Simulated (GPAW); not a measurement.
**A GW run on SnSe2 (P-3m1) in GPAW, with inputs changed**

A base run on SnSe2 (P-3m1), then changed inputs.

Method: PBE and many-body steps on it, plane waves, in GPAW 26.7.0.

### Step 1. The starting structure

The structure is trigonal, space group P-3m1 (No. 164). The conventional cell has a = 3.811 Å, b = 3.811 Å, c = 6.136 Å, α = 90.00°, β = 90.00°, γ = 120.00°. Nearest to Sn lie 6 Se at 2.68 Å. Nearest to Se lie 3 Sn at 2.68 Å. Farther neighbours and most contacts between anions are not listed.

As a file:

```xyz
3
Lattice="3.8110 0.0000 0.0000 -1.9055 3.3004 0.0000 0.0000 0.0000 6.1360" Properties=species:S:1:pos:R:3 pbc="T T T"
Sn    0.0000    0.0000    0.0000
Se    0.0000    2.2003    1.5279
Se    1.9055    1.1001    4.6081
```

The cell and positions come from the Crystallography Open Database and are kept as given unless a step says otherwise.

### Step 2. Base

This step: GPAW 26.7.0; G0W0 on PBE, plane waves, PAW.

Now the one-shot GW correction: screening in the RPA, then the self-energy of the levels asked for.

run.py

```python
import json
import numpy as np
from gpaw.mpi import world
from gpaw.response.g0w0 import G0W0

gw = G0W0('full.gpw',
    filename='gw',
    kpts=[0, 22],
    bands=(11, 15),
    ecut=60,
    nbands=81,
    integrate_gamma='WS',
    ppa=True)
gw.calculate()
res = {mode: {k: v for k, v in r.items() if k != 'sigma_eskwn'}
       for mode, r in gw.all_results.items()}

if world.rank == 0:
    with open('result.json', 'w') as f:
        json.dump(res, f, default=lambda x: x.tolist())
```

Started as:

```bash
mpirun -n 4 gpaw python run.py
```

Numbers of over 12 decimals in the logs are rounded to 6 here.

The log of the run:

```text
Using integrator: PointIntegrator
FrequencyGridDescriptor(from 0.000+0.000j to 0.000+27.211j eV, 2 points)
Nonperiodic BCs:  [False False False]
Using integrator: PointIntegrator
FrequencyGridDescriptor(from 0.000+0.000j to 0.000+27.211j eV, 2 points)
Nonperiodic BCs:  [False False False]
  ___  _ _ _
 |   || | | |
 | | || | | |
 |__ ||_____|
 |___|

BZ k-points: Symmetries present (total): 12

  [... matrices ...]
144 k-points: 6 x 6 x 4 Monkhorst-Pack grid + [1/12,1/12,1/8]
24 k-points in the irreducible part of the Brillouin zone
       k-points in crystal coordinates                weights
   0:     0.00000000    0.00000000    0.00000000          1/144
   1:     0.00000000    0.00000000    0.25000000          2/144
   2:     0.00000000    0.00000000    0.50000000          1/144
   3:     0.16666667    0.00000000   -0.25000000          6/144
   4:     0.16666667    0.00000000    0.00000000          6/144
   5:     0.16666667    0.00000000    0.25000000          6/144
   6:     0.16666667    0.00000000    0.50000000          6/144
   7:     0.33333333   -0.16666667    0.00000000          6/144
   8:     0.33333333   -0.16666667    0.25000000         12/144
   9:     0.33333333   -0.16666667    0.50000000          6/144
          ...
  23:     0.50000000    0.50000000    0.50000000          3/144

Distributing spins, k-points and bands (1 x 2 x 4) over 4 processes
Number of blocks: 1

Quasi particle states:
k-points (IBZ indices): [0, 22]
Band range: (11, 15)
  [... matrices ...]
Computational parameters:
Plane wave cut-off: 60 eV
Number of bands: 81
Coulomb cutoff: None
Broadening: 0.1 eV

fxc modes: GW
Kernel: RPA
Using Godby-Needs plasmon-pole approximation:
  Fitting energy: i*E0, E0 = 1.000 Hartree
Summing all q:

Calculating screened Coulomb potential
No Coulomb truncation
FrequencyGridDescriptor(from 0.000+0.000j to 0.000+27.211j eV, 2 points)
Removing empty qpoint cache files...

Calculating chi0 body with:
    Ground state adapter containing:
    Number of spins: 1
    Number of kpoints: 144
    Number of irreducible kpoints: 24
    Number of completely occupied states: 13
    Number of partially occupied states: 13
    Occupied states memory: 2.5390625 M / cpu

    Linear response parametrization:
    q_c: [1.3877787807814457e-17, 1.3877787807814457e-17, 0.0]
    Number of frequency points: 2
    Planewave cutoff: 60.0
    Number of bands: 81
    Number of planewaves: 97
    Broadening (eta): 1e-06
    comm.size: 4
    kncomm.size: 4
    blockcomm.size: 1

    Memory estimate of potentially large arrays:
        chi0_wGG: 0.287140 M / cpu
Integrating chi0 body.

Symmetries of q_c:
    Direct symmetries (Uq -> q): 12
    Indirect symmetries (TUq -> q): 0
In total 12 allowed symmetries.

  [... matrices ...]
24 groups of equivalent kpoints. 83.333333% reduction.

Integral kind: response function
Integrating chi0 head and wings.

Symmetries of q_c:
    Direct symmetries (Uq -> q): 12
    Indirect symmetries (TUq -> q): 0
In total 12 allowed symmetries.

  [... matrices ...]
24 groups of equivalent kpoints. 83.333333% reduction.

Integral kind: response function wings

Calculating chi0 body with:
    Ground state adapter containing:
    Number of spins: 1
    Number of kpoints: 144
    Number of irreducible kpoints: 24
    Number of completely occupied states: 13
    Number of partially occupied states: 13
[... the further q-points ...]

Results:
f:      Occupation numbers
eps:     KS-eigenvalues [eV]
vxc:     KS vxc [eV]
exx:     Exact exchange [eV]
sigma:   Self-energies [eV]
dsigma:  Self-energy derivatives
Z:       Renormalization factors
qp:      QP-energies [eV]

k-point 0 (0): (0.000, 0.000, 0.000)                GW
band       f     eps     vxc     exx   sigma  dsigma       Z      qp
                                                                   GW
  11   1.000   4.746 -15.542 -17.578   1.942  -0.281   0.780   4.673
  12   1.000   5.136 -15.580 -17.829   2.158  -0.281   0.781   5.064
  13   0.000   6.240 -15.142 -11.865  -2.459  -0.241   0.806   6.900
  14   0.000   8.084 -12.289  -8.207  -3.521  -0.240   0.806   8.536

k-point 1 (22): (0.500, 0.500, 0.250)                GW
band       f     eps     vxc     exx   sigma  dsigma       Z      qp
                                                                   GW
  11   1.000   4.336 -14.504 -16.994   2.203  -0.287   0.777   4.113
  12   1.000   4.640 -15.280 -17.463   2.024  -0.283   0.779   4.516
  13   0.000   5.961 -13.926 -10.728  -2.534  -0.251   0.799   6.492
  14   0.000   9.146 -11.821  -7.623  -3.700  -0.238   0.808   9.548
```

Run time: 62 s. Hardware: 4 MPI ranks of Intel Xeon 6975P-C (Granite Rapids), shared host; peak memory 1.2 GiB.

Numbers from this step:

* G0W0 gap on the points computed: 1.428 eV
* least direct G0W0 gap on the computed points: 1.835 eV
* Z at the valence top: 0.7807
* Z at the conduction bottom: 0.7992
* starting gap on the mesh: 0.8257 eV
* k of the valence top: 0, 0, 0
* k of the conduction bottom: 0.5, 0.5, 0.25

The gap on the mesh goes from 0.83 eV to 1.43 eV, a correction of +0.60 eV.

### Step 3. Treatment of q = 0

Changes to run.py since step 2:

```diff
@@ -9,5 +9,5 @@
     bands=(11, 15),
-    ecut=60,
-    nbands=81,
-    integrate_gamma='WS',
+    ecut=80,
+    nbands=125,
+    integrate_gamma='reciprocal',
     ppa=True)
```

Started as:

```bash
mpirun -n 4 gpaw python run.py
```

The log of the run:

```text
Using integrator: PointIntegrator
FrequencyGridDescriptor(from 0.000+0.000j to 0.000+27.211j eV, 2 points)
Nonperiodic BCs:  [False False False]
Using integrator: PointIntegrator
FrequencyGridDescriptor(from 0.000+0.000j to 0.000+27.211j eV, 2 points)
Nonperiodic BCs:  [False False False]
  ___  _ _ _
 |   || | | |
 | | || | | |
 |__ ||_____|
 |___|

BZ k-points: Symmetries present (total): 12

  [... matrices ...]
144 k-points: 6 x 6 x 4 Monkhorst-Pack grid + [1/12,1/12,1/8]
24 k-points in the irreducible part of the Brillouin zone
       k-points in crystal coordinates                weights
   0:     0.00000000    0.00000000    0.00000000          1/144
   1:     0.00000000    0.00000000    0.25000000          2/144
   2:     0.00000000    0.00000000    0.50000000          1/144
[...]
9:     0.33333333   -0.16666667    0.50000000          6/144
          ...
  23:     0.50000000    0.50000000    0.50000000          3/144

Distributing spins, k-points and bands (1 x 2 x 4) over 4 processes
Number of blocks: 1

Quasi particle states:
k-points (IBZ indices): [0, 22]
Band range: (11, 15)
  [... matrices ...]
Computational parameters:
Plane wave cut-off: 80 eV
Number of bands: 125
Coulomb cutoff: None
Broadening: 0.1 eV

fxc modes: GW
Kernel: RPA
Using Godby-Needs plasmon-pole approximation:
  Fitting energy: i*E0, E0 = 1.000 Hartree
Summing all q:

Calculating screened Coulomb potential
No Coulomb truncation
FrequencyGridDescriptor(from 0.000+0.000j to 0.000+27.211j eV, 2 points)
Removing empty qpoint cache files...

Calculating chi0 body with:
    Ground state adapter containing:
    Number of spins: 1
    Number of kpoints: 144
    Number of irreducible kpoints: 24
    Number of completely occupied states: 13
[...]
q_c: [1.3877787807814457e-17, 1.3877787807814457e-17, 0.0]
    Number of frequency points: 2
    Planewave cutoff: 80.0
    Number of bands: 125
    Number of planewaves: 135
    Broadening (eta): 1e-06
    comm.size: 4
    kncomm.size: 4
    blockcomm.size: 1

    Memory estimate of potentially large arrays:
        chi0_wGG: 0.556183 M / cpu
Integrating chi0 body.

Symmetries of q_c:
    Direct symmetries (Uq -> q): 12
    Indirect symmetries (TUq -> q): 0
In total 12 allowed symmetries.

  [... matrices ...]
24 groups of equivalent kpoints. 83.333333% reduction.

Integral kind: response function
Integrating chi0 head and wings.

Symmetries of q_c:
    Direct symmetries (Uq -> q): 12
    Indirect symmetries (TUq -> q): 0
In total 12 allowed symmetries.

  [... matrices ...]
24 groups of equivalent kpoints. 83.333333% reduction.

Integral kind: response function wings

Calculating chi0 body with:
    Ground state adapter containing:
    Number of spins: 1
    Number of kpoints: 144
    Number of irreducible kpoints: 24
    Number of completely occupied states: 13
    Number of partially occupied states: 13
[... the further q-points ...]

Results:
f:      Occupation numbers
eps:     KS-eigenvalues [eV]
vxc:     KS vxc [eV]
exx:     Exact exchange [eV]
sigma:   Self-energies [eV]
dsigma:  Self-energy derivatives
Z:       Renormalization factors
qp:      QP-energies [eV]

k-point 0 (0): (0.000, 0.000, 0.000)                GW
band       f     eps     vxc     exx   sigma  dsigma       Z      qp
                                                                   GW
  11   1.000   4.746 -15.542 -17.578   1.704  -0.285   0.778   4.488
  12   1.000   5.136 -15.580 -17.829   1.912  -0.285   0.778   4.873
  13   0.000   6.240 -15.142 -11.865  -2.633  -0.243   0.805   6.758
[...]
k-point 1 (22): (0.500, 0.500, 0.250)                GW
band       f     eps     vxc     exx   sigma  dsigma       Z      qp
                                                                   GW
[...]
13   0.000   5.961 -13.926 -10.728  -2.696  -0.253   0.798   6.362
  14   0.000   9.146 -11.821  -7.623  -3.846  -0.239   0.807   9.429
```

Run time: 2 min. Hardware: 4 MPI ranks; peak memory 1.5 GiB; 8.1 min of CPU time.

This step gave:

- G0W0 gap on the points computed: 1.489 eV
- least direct G0W0 gap on the computed points: 1.885 eV
- Z at the valence top: 0.7781
- Z at the conduction bottom: 0.7979
- starting gap on the mesh: 0.8257 eV
- k of the valence top: 0, 0, 0
- k of the conduction bottom: 0.5, 0.5, 0.25

Against G0W0 in GPAW (6×6×4 mesh, 81 bands, screening to 60 eV, Godby-Needs plasmon pole), the gap moves by +0.061 eV.

### Step 4. Point off the mesh

Changes to run.py since step 3:

```diff
@@ -7,3 +7,3 @@
     filename='gw',
-    kpts=[0, 22],
+    kpts=[[0.137, 0.291, 0]],
     bands=(11, 15),
@@ -11,3 +11,3 @@
     nbands=125,
-    integrate_gamma='reciprocal',
+    integrate_gamma='WS',
     ppa=True)
```

Started as:

```bash
mpirun -n 4 gpaw python run.py
```

The log of the run:

```text

--- the script ended with ---
ValueError: Could not find k-point: [0.137, 0.291, 0]
```

Run time: 12 s. Hardware: 4 MPI ranks; peak memory 0.62 GiB.

The run stopped with an error after 12 s.

The program's words: ValueError: Could not find k-point: [0.137, 0.291, 0]

The fault put into this input: point off the mesh.

### Step 5. The runs together

Times are wall times on 4 MPI ranks of Intel Xeon 6975P-C (Granite Rapids), shared host, good to a factor of about two.

```
               run   mesh  bands  screening cutoff (eV)  DFT gap (eV)  gap on the mesh (eV)  direct (eV)   time
              base  6×6×4     81                     60         0.826                 1.428        1.835   62 s
treatment of q = 0  6×6×4    125                     80         0.826                 1.489        1.885  2 min
```

### Step 6. Results

| Quantity | Value |
| --- | --- |
| base | 1.428 eV |
| treatment of q = 0 | 1.489 eV |
| known limits | not at the basis limit; no spin-orbit coupling; coarse k mesh |

In words: Treatment of q = 0: +0.061 eV against base (keys changed: ecut_chi, nbands and integrate_gamma; the shift is their joint effect). Bands and cutoff are finite, so the gap is not at the basis limit. The miss can reach some tenths of an eV and take either sign; the mesh is an error of its own. These stock PAW sets were not made for GW; the filled d or f shell of Se lies in the frozen core, which bears on start and correction. In the G0W0 runs levels were corrected at 2 k points alone, so a gap called «on the mesh» is the least over those, and an edge elsewhere would be missed. A denser mesh or path gives a starting gap of 0.74 eV: the GW mesh misses a band edge, so its gaps are not the fundamental one. The 6×6×4 mesh is coarse for this cell, which bears on the long-range parts of exchange and screening. The many-body steps are scalar-relativistic: spin-orbit coupling is not in them.

[Paths, hosts, dates, memory and timing lines, banners, echoed tables and standing remarks are left out of the program output.]

[Logs are printed without paths, hosts, clocks, repeated set-up lines and the standing remarks that a program may print on its own settings, such as how far it seeks lower states.]

[Runs of the session that timed out or met a known fault of the program may be left out.]

[Hosts, paths, dates, database ids (printed as entryN), source tags and the programs' standing remarks are cut or masked in the printed files.]
